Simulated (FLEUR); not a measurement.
# Energy mapping worked by hand: EuS

Can a spin model with one coupling foretell the energy of a further order of EuS?

Calculated with FLEUR MaX-R8.1; PBE with U = 6.7 eV, J = 0.7 eV on Eu f; all-electron FLAPW, Dirac cores, scalar-relativistic bands.

The database entry behind the starting cell differs from later determinations by our own check (0.1 to 0.3 % short, probably kX units), so it need not match the best structure at ambient conditions.

### Step 1. The structure

Symmetry: Fm-3m, No. 225, cubic system. Conventional cell: a = 5.957 Å, b = 5.957 Å, c = 5.957 Å, α = 90.00°, β = 90.00°, γ = 90.00°. Eu has 6 S at 2.98 Å nearest. Nearest to S lie 6 Eu at 2.98 Å. Farther neighbours and most contacts between anions are not listed.

### Step 2. The parallel order

All energies count from this run. The U counters the self-interaction that shrinks the moments of a localised shell.

The file n_mmp_mat seeds the f occupations with whole cubic orbitals by Hund's first rule, so that the U acts from the first pass. inpgen writes inp.xml from crystal.txt; cutoffs, mixing, functional, smearing and local orbitals are then set in the file. The k list default-1 (kpts.xml, not shown) is a Γ-centred 6×6×6 mesh; where the ranks do not divide the number of points, some are split in two of half the weight.

Contents of inp.xml:

```
<?xml version="1.0" encoding="UTF-8" standalone="no"?>
<fleurInput fleurInputVersion="0.39">
   <comment>
      EuS
   </comment>
   <calculationSetup>
      <cutoffs Kmax="3.6" Gmax="10.8" GmaxXC="10.8" numbands="0"/>
      <scfLoop itmax="130" minDistance="0.0001" maxIterBroyd="15" imix="Anderson" alpha="0.05" precondParam="0.0" spinf="2.0" sdNocoIR="T"/>
      <coreElectrons ctail="T" frcor="F" kcrel="0" coretail_lmax="0"/>
      <xcFunctional name="pbe" relativisticCorrections="F"/>
      <magnetism jspins="2"/>
      <soc l_soc="F" theta="0.0" phi="0.0" spav="F"/>
      <expertModes spex="0" secvar="F"/>
      <geometryOptimization l_f="F" forcealpha="1.0" forcemix="BFGS" epsdisp="0.00001" epsforce="0.00001"/>
      <ldaU l_linMix="F" mixParam="0.05" spinf="1.0"/>
   </calculationSetup>
   <cell>
      <bzIntegration valenceElectrons="23.0" mode="hist" fermiSmearingEnergy="0.00293995">
         <kPointListSelection listName="default-1"/>
         <xi:include xmlns:xi="http://www.w3.org/2001/XInclude" href="kpts.xml"> </xi:include>
      </bzIntegration>
      <xi:include xmlns:xi="http://www.w3.org/2001/XInclude" href="sym.xml"> </xi:include>
      <bulkLattice scale="1.0">
         <bravaisMatrix>
            <row-1>    0.0000000000000000     5.6285492621210995     5.6285492621210995</row-1>
            <row-2>    5.6285492621210995     0.0000000000000000     5.6285492621210995</row-2>
            <row-3>    5.6285492621210995     5.6285492621210995     0.0000000000000000</row-3>
         </bravaisMatrix>
      </bulkLattice>
   </cell>
   <atomSpecies>
      <species name="Europium (7.000" element="Eu" atomicNumber="63">
         <mtSphere radius="2.8" gridPoints="925" logIncrement="0.014"/>
         <atomicCutoffs lmax="10" lnonsphr="8"/>
         <electronConfig flipSpins="F">
            <coreConfig>(1s1/2) (2s1/2) (2p1/2) (2p3/2) (3s1/2) (3p1/2) (3p3/2) (4s1/2) (3d3/2) (3d5/2) (4p1/2) (4p3/2) (4d3/2) (4d5/2)</coreConfig>
            <valenceConfig>(5s1/2) (5p1/2) (5p3/2) (6s1/2) (4f5/2) (4f7/2)</valenceConfig>
            <stateOccupation state="(4f5/2)" spinUp="3.0" spinDown="0.0"/>
            <stateOccupation state="(4f7/2)" spinUp="4.0" spinDown="0.0"/>
         </electronConfig>
         <energyParameters s="6" p="6" d="5" f="4"/>
         <ldaU l="3" U="6.7" J="0.7" l_amf="F"/>
         <lo type="SCLO" l="0" n="5" eDeriv="0"/>
         <lo type="SCLO" l="1" n="5" eDeriv="0"/>
      </species>
      <species name="Sulfur (S)" element="S" atomicNumber="16">
         <mtSphere radius="2.17" gridPoints="717" logIncrement="0.016"/>
         <atomicCutoffs lmax="8" lnonsphr="6"/>
         <electronConfig flipSpins="F">
            <coreConfig>(1s1/2) (2s1/2) (2p1/2) (2p3/2)</coreConfig>
            <valenceConfig>(3s1/2) (3p1/2) (3p3/2)</valenceConfig>
            <stateOccupation state="(3p1/2)" spinUp="0.666667" spinDown="0.666667"/>
            <stateOccupation state="(3p3/2)" spinUp="1.333333" spinDown="1.333333"/>
         </electronConfig>
         <energyParameters s="3" p="3" d="3" f="4"/>
      </species>
   </atomSpecies>
   <atomGroups>
      <atomGroup species="Europium (7.000">
         <relPos label="                   1">.0000000000 .0000000000 .0000000000</relPos>
         <force calculate="T" relaxXYZ="TTT"/>
      </atomGroup>
      <atomGroup species="Sulfur (S)">
         <relPos label="                   2">1.000/2.000 1.000/2.000 1.000/2.000</relPos>
         <force calculate="T" relaxXYZ="TTT"/>
      </atomGroup>
   </atomGroups>
   <output dos="F" band="F" slice="F">
      <bandDOS minEnergy="-.5*Htr" maxEnergy="0.5*Htr" sigma="0.015" storeEVData="T"/>
      <plotting iplot="0" polar="F">
         <plot TwoD="T" vec1="  1.0  0.0  0.0" vec2="  0.0  1.0  0.0" vec3="  0.0  0.0  1.0" zero="  0.0  0.0  0.0" file="plot"/>
      </plotting>
      <moessbauerParams electricFieldGradient="F" isomerShift="F" coreHyperfine="F" valenceHyperfine="F"/>
   </output>
</fleurInput>
```

Contents of crystal.txt:

```
EuS
&input film=F cartesian=F /
0.00000000000  2.97850000000  2.97850000000
2.97850000000  0.00000000000  2.97850000000
2.97850000000  2.97850000000  0.00000000000
1.8897261246
1.0 1.0 1.0

2
63 0.00000000000  0.00000000000  0.00000000000 : 7.000
16 0.50000000000  0.50000000000  0.50000000000

&kpt div1=6 div2=6 div3=6 gamma=T /
```

On the command line:

```sh
$ OMP_NUM_THREADS=1 inpgen -f crystal.txt > inpgen.log  # inp.xml is then edited as shown
$ OMP_NUM_THREADS=1 mpirun -n 4 fleur_MPI > fleur.log
```

What it wrote:

```text
Welcome to FLEUR        (www.flapw.de)
      MaX-Release 8.1          (www.max-centre.eu)

 ========== k-point set info ==========
 Selected k-point list: default-1
 k-point list type: mesh
 6 x 6 x 6
 Number of k points: 16

 [... set-up left out ...]
 Iteration:     1   Distance:       6.68255458 me/bohr^3
 Iteration:     2   Distance:       5.92760150 me/bohr^3
 Iteration:     3   Distance:       2.80509077 me/bohr^3
 Iteration:     4   Distance:       2.13951692 me/bohr^3
 Iteration:     5   Distance:       1.47345728 me/bohr^3
[...]
[... left out ...]
            <freeEnergy value="-11251.8275343440"/>
            <extrapolationTo0K value="-11251.8275310704"/>
         </totalEnergy>
         [... left out ...]
         <ldaUDensityMatrixConvergence>
            <distance spin="1" distance="0.000001"/>
            <distance spin="2" distance="0.000000"/>
         </ldaUDensityMatrixConvergence>
         <densityConvergence units="me/bohr^3">
            <chargeDensity spin="1" distance="0.0000357804"/>
            <chargeDensity spin="2" distance="0.0000331077"/>
            <overallChargeDensity distance="0.0000652136"/>
            <spinDensity distance="0.0000223586"/>
         </densityConvergence>
      </iteration>
```

It took 11 s on 4 MPI ranks of Intel Xeon Platinum 8488C (Sapphire Rapids), shared host; peak memory 0.26 GiB; 42 s of CPU time.

Spin moment in the muffin-tin sphere by atom:

```
atom  spin moment in the muffin-tin sphere (μB)
 Eu1                                       6.94
  S2                                      -0.06
```

Numbers from this step:

- free energy: -306177.8250 eV
- program's band gap on this mesh (in a metal only a level spacing): 0.7041 eV
- magnetization: 7 μB
- final state: ferromagnetic, with opposed induced moments

After 15 cycles the largest moment stands at 6.94 μB.

### Step 3. The orders used for the fit

The other orders were run with the same settings, on meshes that hold the same points. Free energies are divided by the number of Eu atoms; q is in fractions of the reciprocal vectors of the first run's cell.

```
              order  atoms   mesh  free energy (eV)     eV per Eu  largest moment (μB)
                F +      2  6×6×6      -306177.8250  -306177.8250                 6.94
AF q=(0,1/2,1/2) +-      4  6×3×6      -612355.6390  -306177.8195                 6.94
```

### Step 4. Counting neighbours

With E = −Σ J e_i·e_j over ordered pairs of unit vectors, turning a neighbour from parallel to opposed costs 2J a Eu atom. So an order lies 2 Σ n J over the parallel one, n being the opposed neighbours in each shell.

```
shell  distance (Å)  neighbours  opposed in AF q=(0,1/2,1/2) +-  opposed in AF q=(0,0,1/2) +-
   J1          4.21          12                               8                             6
   J2          5.96           6                               0                             6
```

Only J1 is kept.

### Step 5. Solving

```
2 × 8 × J1 = +5.5 meV    (AF q=(0,1/2,1/2) +-)
J1 = +0.34 meV
```

### Step 6. The test

The couplings now give the orders that were left out:

```
2 × 6 × (+0.34) = +4.1 meV    (AF q=(0,0,1/2) +-)
```

The runs themselves:

```
            order  atoms   mesh  free energy (eV)     eV per Eu  largest moment (μB)  over the parallel order (meV)  foretold (meV)
AF q=(0,0,1/2) +-      4  6×6×3      -612355.6459  -306177.8229                 6.95                           +2.1            +4.1
```

### Step 7. One more shell

One try is to add the next shell, though changing moments can also cause the miss. Both differences then fix both couplings, and no order is left for a test.

```
2 × 8 × J1 = +5.5 meV    (AF q=(0,1/2,1/2) +-)
2 × 6 × J1 + 2 × 6 × J2 = +2.1 meV    (AF q=(0,0,1/2) +-)
J1 = +0.34 meV
J2 = -0.17 meV
```

### Step 8. Results

```yaml
effective_coupling_of_the_reversed_pairs_counted_on_j1_eu_eu_at_4p21_a: 0.34 meV
largest_miss_on_the_orders_left_out: 2.0 meV
j1_with_two_shells: 0.34 meV
j2_with_two_shells: -0.17 meV
```

What this shows: The model misses the order left out by 2.0 meV, 36 % of the largest distance from the parallel order, so it fails: these couplings alone don't describe the crystal. With the next shell added the couplings are J1 = +0.34 and J2 = -0.17 meV, untested. The largest moments of the orders differ by 0.14 % of the greatest. One difference fixes one number: it sums all reversed shells and need not be the coupling of the nearest one, even in sign. The f shell is half filled, so the spin-only picture is fair.

[Logs and program files are shortened in this print: banners, set-up blocks, solver, clock and traceback lines can be left out without a mark of their own.]

[Logs are printed without paths, hosts, clocks, repeated set-up lines and the standing remarks that a program may print on its own settings, such as how far it seeks lower states.]

[Hosts, paths, dates, database ids (printed as entryN), source tags and the programs' standing remarks are cut or masked in the printed files.]

[Where a cell is said to come from a database of computed structures, the database is the Materials Project.]
